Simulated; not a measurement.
**One crystal, many levels of theory: ZrBrN (layers cut from the bulk crystal)**

Aim: the gap of ZrBrN (layers cut from the bulk crystal) at several levels of theory on one structure, with the time that each takes.

Main program and level: unnamed code; density functionals, hybrids and G0W0, plane waves, PAW.

This is a report of a sequence of runs, with most program output left out.

**1. Set-up**

The cell holds 6 atoms: 2 Br, 2 Zr and 2 N. Its edges and angles: a = 3.635 Å, b = 3.635 Å, c = 36.300 Å, α = 90.0°, β = 90.0°, γ = 120.0°. It derives from ZrBrN. Vacuum lies along c.

The structure was relaxed with PBE-D3(BJ). At the settings of the band run the largest force is still 0.12 eV/Å. The runs that relaxed it are not among those shown. The default PAW set here is soft_2. Its files were made with PBE. The Coulomb interaction is cut off across the vacuum.

**2. PBE on the 6×6×1 mesh**

The cheap functional maps the bands first; the places of the edges decide which points the dearer methods must see.

This step: DFT, PBE, plane waves, PAW.

Contents of input.yaml:

```yaml
crystal:
  lattice:
    - [3.6348908642, 1.0e-10, 0.0]
    - [-1.8174454322, 3.1479078283, 0.0]
    - [0.0, 0.0, 36.3]
  atoms:
    - { symbol: Br, position: [0.6076301933, 0.3923698067, 0.4095455104] }
    - { symbol: Zr, position: [0.9409635267, 0.0590364733, 0.4642049077] }
    - { symbol: "N", position: [0.27429686, 0.72570314, 0.4761187423] }
    - { symbol: "N", position: [0.9409635267, 0.0590364733, 0.5238812577] }
    - { symbol: Zr, position: [0.27429686, 0.72570314, 0.5357950923] }
    - { symbol: Br, position: [0.6076301933, 0.3923698067, 0.5904544896] }
  periodic: [true, true, false]
kpoints:
  mp_grid: { grid: [6, 6, 1] }
  band_path:
    path:
      - [0, 0, 0]
      - [0.5, 0, 0]
      - [0.3333333333333, 0.3333333333333, 0]
      - [0, 0, 0]
    npoints: 10
hamiltonian:
  xc: pbe
scf:
  occupations: { method: fermi_dirac, width: 0.02 }
  n_extra_bands: 6
output:
  eigenvalues: true
  forces: true
  stress: true
  write_density: true
  write_potential: true
  elf: true
  volumetric_format: npy
```

The run is started by

```sh
$ dft run input.yaml --threads 4 --pin off --max-ram 17510MiB --backend cpu --events-out ev --progress --plain --runs-dir out
```

Elapsed: 5.1 s, on 4 threads of Arm Neoverse V1, shared host; peak memory 0.79 GiB.

Numbers from this step:

* filled bands: 24
* gap: 1.660 eV
* valence top at: k = (0.033, 0.033, 0.000)
* conduction bottom at: K
* least direct gap: 2.049 eV
* cell height: 36.3 Å
* thickness between outer atoms: 6.567 Å
* ionisation potential (top face): 6.269 eV
* electron affinity (top face): 4.609 eV

The gap is indirect, with the least direct gap 0.39 eV higher.

**3. PBE+SOC on the 6×6×1 mesh**

The many-body steps leave out spin-orbit coupling, so its effect is taken from a two-component run, with twice the bands.

This step: DFT, PBE with spin-orbit coupling, plane waves, PAW.

Edit input.yaml of step 2 so:

```diff
@@ -17,7 +17,7 @@
     path:
-      - [0, 0, 0]
-      - [0.5, 0, 0]
-      - [0.3333333333333, 0.3333333333333, 0]
-      - [0, 0, 0]
-    npoints: 10
+      - [0.0, 0.0, 0.0]
+      - [0.5, 0.0, 0.0]
+      - [0.3333333333, 0.3333333333, 0.0]
+      - [0.0333333333, 0.0333333333, 0.0]
+    npoints: 1
 hamiltonian:
@@ -25,4 +25,7 @@
 scf:
-  occupations: { method: fermi_dirac, width: 0.02 }
-  n_extra_bands: 6
+  occupations: { method: fixed }
+  n_extra_bands: 12
+magnetization:
+  noncollinear: true
+  spin_orbit: true
 output:
```

Wall time 23 s (4 threads); peak memory 1.9 GiB; 92 s of CPU time.

Numbers from this step:

```
gap                             : 1.640 eV
valence top at                  : k = (0.033, 0.033, 0.000)
conduction bottom at            : K
least direct gap                : 2.048 eV
cell height                     : 36.3 Å
thickness between outer atoms   : 6.567 Å
ionisation potential (top face) : 6.244 eV
electron affinity (top face)    : 4.604 eV
```

The gap stands −0.02 eV against PBE.

**4. HSE06 on the 6×6×1 mesh**

HSE06 mixes in a quarter of exact exchange at short range. Exchange couples all pairs of k points, which makes a full band path dear, so levels are read on the mesh and at chosen points.

This step: DFT, HSE06, plane waves, PAW.

Edit input.yaml of step 3 so:

```diff
@@ -23,16 +23,7 @@
 hamiltonian:
-  xc: pbe
+  xc: hse06
 scf:
   occupations: { method: fixed }
-  n_extra_bands: 12
-magnetization:
-  noncollinear: true
-  spin_orbit: true
+  n_extra_bands: 6
 output:
   eigenvalues: true
-  forces: true
-  stress: true
-  write_density: true
-  write_potential: true
-  elf: true
-  volumetric_format: npy
```

It took 2.2 min on 4 threads; peak memory 6.6 GiB.

Numbers from this step:

- gap: 2.576 eV
- valence top at: k = (0.033, 0.033, 0.000)
- conduction bottom at: K
- least direct gap: 3.073 eV
- ionisation potential (top face): 6.998 eV
- electron affinity (top face): 4.422 eV

The gap stands +0.92 eV against PBE.

**5. G0W0@PBE, 6×6×1 mesh, 284 empty bands, screening to 45 eV**

G0W0 replaces the xc potential by the self-energy, built once from these orbitals. Only a window of levels is corrected, while the sums run over the empty bands that the input names.

This step: G0W0 on PBE, plane waves, PAW.

Edit input.yaml of step 4 so:

```diff
@@ -15,15 +15,12 @@
   mp_grid: { grid: [6, 6, 1] }
-  band_path:
-    path:
-      - [0.0, 0.0, 0.0]
-      - [0.5, 0.0, 0.0]
-      - [0.3333333333, 0.3333333333, 0.0]
-      - [0.0333333333, 0.0333333333, 0.0]
-    npoints: 1
 hamiltonian:
-  xc: hse06
+  xc: pbe
 scf:
   occupations: { method: fixed }
-  n_extra_bands: 6
-output:
-  eigenvalues: true
+  convergence: { dr2_threshold: 1.0e-10 }
+gw:
+  n_empty_bands: 284
+  ecut_chi: 45.0
+  qp_bands: [v2, c2]
+  qp_kpoints: band_edges
+  screening: { model: contour_deformation }
```

It took 92 s on 4 threads; peak memory 1.9 GiB; 5.9 min of CPU time.

This step gave:

| Item | Value |
| --- | --- |
| bands summed | 308 |
| plane waves in the screening matrix | 237 |
| G0W0 gap on the mesh | 2.891 eV |
| k of the valence top | 0, 0, 0 |
| k of the conduction bottom | 0.3333, 0.3333, 0 |
| starting gap on the mesh | 1.694 eV |
| least direct G0W0 gap on the computed points | 3.110 eV |

The gap on the mesh goes from 1.69 eV to 2.89 eV, a correction of +1.20 eV. Between the two edge states, bare exchange in place of the xc potential would open the gap by 7.52 eV, and correlation takes back 6.32 eV. The start differs from the 1.66 eV found before because this mesh misses an edge.

**6. The ladder**

Times are wall times on 4 threads of Arm Neoverse V1, shared host, good to a factor of about two. G0W0 rows are gaps on the mesh, lowered by the amount that the mesh misses the start's edges, a rough step that assumes the same correction there, and left as they are where G0W0 moved an edge. Each GW time includes its own self-consistent start, and the row with a band path holds that path's cost.

| level | mesh | empty bands, cutoff | gap (eV) | least direct gap (eV) | time |
| --- | --- | --- | --- | --- | --- |
| PBE | 6×6×1 | - | 1.66 | 2.05 | 5.1 s |
| PBE+SOC | 6×6×1 | - | 1.64 | 2.05 | 23 s |
| HSE06 | 6×6×1 | - | 2.58 | 3.07 | 2.2 min |
| G0W0@PBE | 6×6×1 | 284, 45 eV | 2.86 | - | 92 s |

**7. Outcome**

| Property | Result |
| --- | --- |
| PBE | 1.66 eV |
| PBE+SOC | 1.64 eV |
| HSE06 | 2.58 eV |
| G0W0@PBE | 2.86 eV (308 bands) |
| how G0W0 is read | gap on the mesh, lowered by the amount that the mesh misses the start's edges, a rough step that assumes the same correction there |
| known limits | not at the basis limit; coarse mesh for a sheet; no spin-orbit coupling |

In words: No functional comes within 0.25 eV of G0W0@PBE. Of the functionals, HSE06 lies nearest G0W0@PBE (−0.28 eV). Spin-orbit coupling changes the PBE gap by −0.02 eV; only rows marked SOC hold it. Bands and cutoff are finite, so the gap is not at the basis limit. The miss can reach some tenths of an eV and take either sign; the mesh is an error of its own. The mesh in the plane is coarse for a sheet; gap and any exciton binding can still move on denser ones.

[Paths, hosts, dates, memory and timing lines, banners, echoed tables and standing remarks are left out of the program output.]

[Logs are printed without paths, hosts, clocks, repeated set-up lines and the standing remarks that a program may print on its own settings, such as how far it seeks lower states.]

[Runs of the session that timed out or met a known fault of the program may be left out.]

[Cells called generated may have been cut or substituted from an entry of the Crystallography Open Database or the Materials Project.]

[Hosts, paths, dates, database ids (printed as entryN), source tags and the programs' standing remarks are cut or masked in the printed files.]
